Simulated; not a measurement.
# Magnetic state of Cr3GaN from several starts, part 2 of 2

Does Cr3GaN prefer parallel or opposed moments?

Plane-wave spin-polarised DFT; first run at PBE; each input names its own settings.

So far, largest site moment (μB): step 2 (order 1, typed as ferro +++) 0.962; step 3 (start moments [2.5, 2.5, -2.5, 0.0, 0.0] μB, initial order …) 0.962.

## (5) Order 4, typed as antiferro q=(1/2,1/2,1/2) +−+−+−

Level of this step: PBE; plane-wave spin-polarised DFT, collinear, default PAW files, self-consistent single point.

A self-consistent run from these starting moments shows which magnetic state they lead to.

This order needs a doubled cell of 10 atoms.

File input.yaml:

```yaml
crystal:
  lattice:
    - [7.658404, 0.0, 0.0]
    - [3.829202, 3.829202, 0.0]
    - [3.829202, 0.0, 3.829202]
  atoms:
    - { symbol: Cr, position: [0.0, 0.0, 0.5], spin: 2.5 }
    - { symbol: Cr, position: [0.5, 0.0, 0.5], spin: -2.5 }
    - { symbol: Cr, position: [0.5, 0.5, 0.5], spin: 2.5 }
    - { symbol: Cr, position: [0.0, 0.5, 0.5], spin: -2.5 }
    - { symbol: Cr, position: [0.0, 0.5, 0.0], spin: 2.5 }
    - { symbol: Cr, position: [0.5, 0.5, 0.0], spin: -2.5 }
    - { symbol: Ga, position: [0.0, 0.0, 0.0] }
    - { symbol: Ga, position: [0.5, 0.0, 0.0] }
    - { symbol: "N", position: [0.75, 0.5, 0.5] }
    - { symbol: "N", position: [0.25, 0.5, 0.5] }
magnetization:
  spin_polarized: true
kpoints:
  mp_grid: { grid: [5, 10, 10] }
hamiltonian:
  xc: pbe
scf:
  occupations: { method: fermi_dirac, width: 0.05 }
checkpoint:
  write: ground.run
  compress: false
  write_wavefunctions: false
  write_every: 100000
```

The run is started by

```console
$ dft run input.yaml --threads 4 --pin off --max-ram 8192MiB --backend cpu --events-out ev --progress --plain --runs-dir out
```

Numbers of over 12 decimals in the logs are rounded to 6 here.

Log:

```text
[...]
Crystal: 10 atoms, lattice volume = 112.294 Å³
Basis set: ecut = 420 eV, 2133 PW (Γ)
Bands: 81, of which v1, the nominal top of the filled ones, is band 60 counted from 1 (59 counted from 0)
Symmetry: 12 space group operations
[...]
k-points: 58 of 500
[...]
Starting moments: Σ|m| = 15 μB on 6 of 10 sites
[...]
Free energy (F): -28603.093287 eV
[...]
Internal energy: -28603.003704 eV  (E = F + TS)
E sigma→0 (E₀):  -28603.048496 eV
Entropy (-TS):   -0.089583 eV (-8.958 meV/atom)
Fermi energy:    16.889024 eV
[...]
[key lines of the parts left out:]
SCF converged after 13 iterations
Magnetization: 0.0000 μB (60.0000 up, 60.0000 down)
```

It took 28 s on 4 threads of Intel Xeon Platinum 8259CL at 2.50GHz (Skylake/Cascade Lake), shared host; peak memory 1.1 GiB; 1.7 min of CPU time.

The run ends antiferromagnetic, with moments up to 0.949 μB, 2.43 meV an atom above the first run in free energy.

## (6) Start 5: antiferro q=(0,0,1/2) +−+−+−

The cell is doubled to 10 atoms to hold this order.

This run holds the same structure in another cell (a 7.658 → 3.829 Å, b 5.415 → 3.829 Å, c 5.415 → 7.658 Å, α 60.0 → 90.0°, β 45.0 → 90.0°, γ 45.0 → 90.0°).

input.yaml, the sections that differ from step 5:

```yaml
crystal:
  lattice:
    - [3.829202, 0.0, 0.0]
    - [0.0, 3.829202, 0.0]
    - [0.0, 0.0, 7.658404]
  atoms:
    - { symbol: Cr, position: [0.5, 0.0, 0.25], spin: 2.5 }
    - { symbol: Cr, position: [0.5, 0.0, 0.75], spin: -2.5 }
    - { symbol: Cr, position: [0.0, 0.5, 0.25], spin: 2.5 }
    - { symbol: Cr, position: [0.0, 0.5, 0.75], spin: -2.5 }
    - { symbol: Cr, position: [0.5, 0.5, 0.0], spin: 2.5 }
    - { symbol: Cr, position: [0.5, 0.5, 0.5], spin: -2.5 }
    - { symbol: Ga, position: [0.0, 0.0, 0.0] }
    - { symbol: Ga, position: [0.0, 0.0, 0.5] }
    - { symbol: "N", position: [0.5, 0.5, 0.25] }
    - { symbol: "N", position: [0.5, 0.5, 0.75] }
kpoints:
  mp_grid: { grid: [10, 10, 5] }
# magnetization, hamiltonian, scf, checkpoint: as in step 5
```

Log:

```text
Engine: dft, x86_64-unknown-linux-gnu
Pseudopotentials: kind: paw
Pseudopotential: Cr, paw, valence charge 14, recommended cutoff 420 eV (normal), Cr.paw
Pseudopotential: Ga, paw, valence charge 13, recommended cutoff 420 eV (normal), Ga.paw
Pseudopotential: N, paw, valence charge 5, recommended cutoff 420 eV (normal), N.paw
Functional definition: PBE
  parameter kappa = 0.804
[...]
Error: SIGTERM received: cancelled ahead of the end of the searches for a lower state and the checks behind the self-consistent cycle: the result that stood is reported, with what was made of it, and may lie above the state on which the run would have ended. A resume of <dir> goes on from the state saved last, or from a result that was left at `state.next`, and makes the searches and checks that nothing else bars: give the resume the same folder of runs
Name the folder of runs with --runs-dir
[key lines of the parts left out:]
SCF converged after 2 iterations
Magnetization: 0.7897 μB (60.3949 up, 59.6051 down)
Free energy (F): -28603.117570 eV
Fermi energy:    16.919416 eV
```

Run time: 5 min. Hardware: 4 threads; peak memory 4 GiB.

The run was cut off at the time limit after its SCF loop had closed; no result of it is taken.

The program's message: “Error: SIGTERM received: cancelled ahead of the end of the searches for a lower state and the checks behind the self-consistent cycle: the result that stood is reported, with what was made of it, and …”

## (7) The states side by side

Lowest of the starts tried; no proof of the ground state; «order kept» is no where a typed moment turned over or fell under 0.15 μB. Ranking, by row:

| typed order | final state | order kept | energy over the lowest (meV an atom) | energy (meV a magnetic atom) | largest moment (μB) | net moment (μB a cell) | atoms |
| --- | --- | --- | --- | --- | --- | --- | --- |
| ferri ++- | ferrimagnetic | yes | 0 | 0 | 0.962 | 0.395 | 5 |
| ferro +++ | ferrimagnetic | no | 0 | 0 | 0.962 | 0.395 | 5 |
| antiferro q=(1/2,1/2,1/2) +-+-+- | antiferromagnetic | yes | 2.428 | 4.047 | 0.949 | 0 | 10 |

## (8) What came out

```yaml
lowest_state_found: ferrimagnetic (typed ferri ++−)
largest_site_moment_in_that_state: 0.962 μB
net_moment_a_cell_in_that_state: 0.39 μB
next_state: antiferromagnetic, 4.05 meV a magnetic atom higher
```

In words: Of the runs that finished, the ferrimagnetic state from the start «ferri ++−» lies lowest, with moments up to 0.962 μB, 4.0 meV a magnetic atom below the next, an antiferromagnetic state. 1 of 3 starts lost or turned typed moments, so their energies belong to the state reached, not the one typed. Not in the ranking, since the run did not finish: «antiferro q=(0,1/2,1/2) +−+−+−» and «antiferro q=(0,0,1/2) +−+−+−». These are free energies at a smearing of 0.05 eV; extrapolated to zero width the step to the next state is 5.06 meV a magnetic atom.

**Limits.** Only free energies at a smearing of 0.05 eV are compared; with states at the Fermi level the differences shift at zero width. Only 2 distinct collinear end states were compared; further patterns, canted and longer-period orders are not in the ranking. The cell is a computed entry of a database, at its computed volume; whether it is the phase that this substance takes at low temperature was not checked, so the results belong to this structure alone.

[Logs and program files are shortened in this print: banners, set-up blocks, solver, clock and traceback lines can be left out without a mark of their own.]

[Logs are printed without paths, hosts, clocks, repeated set-up lines and the standing remarks that a program may print on its own settings, such as how far it seeks lower states.]

[Hosts, paths, dates, database ids (printed as entryN), source tags and the programs' standing remarks are cut or masked in the printed files.]

[Where a cell is said to come from a database of computed structures, the database is the Materials Project.]
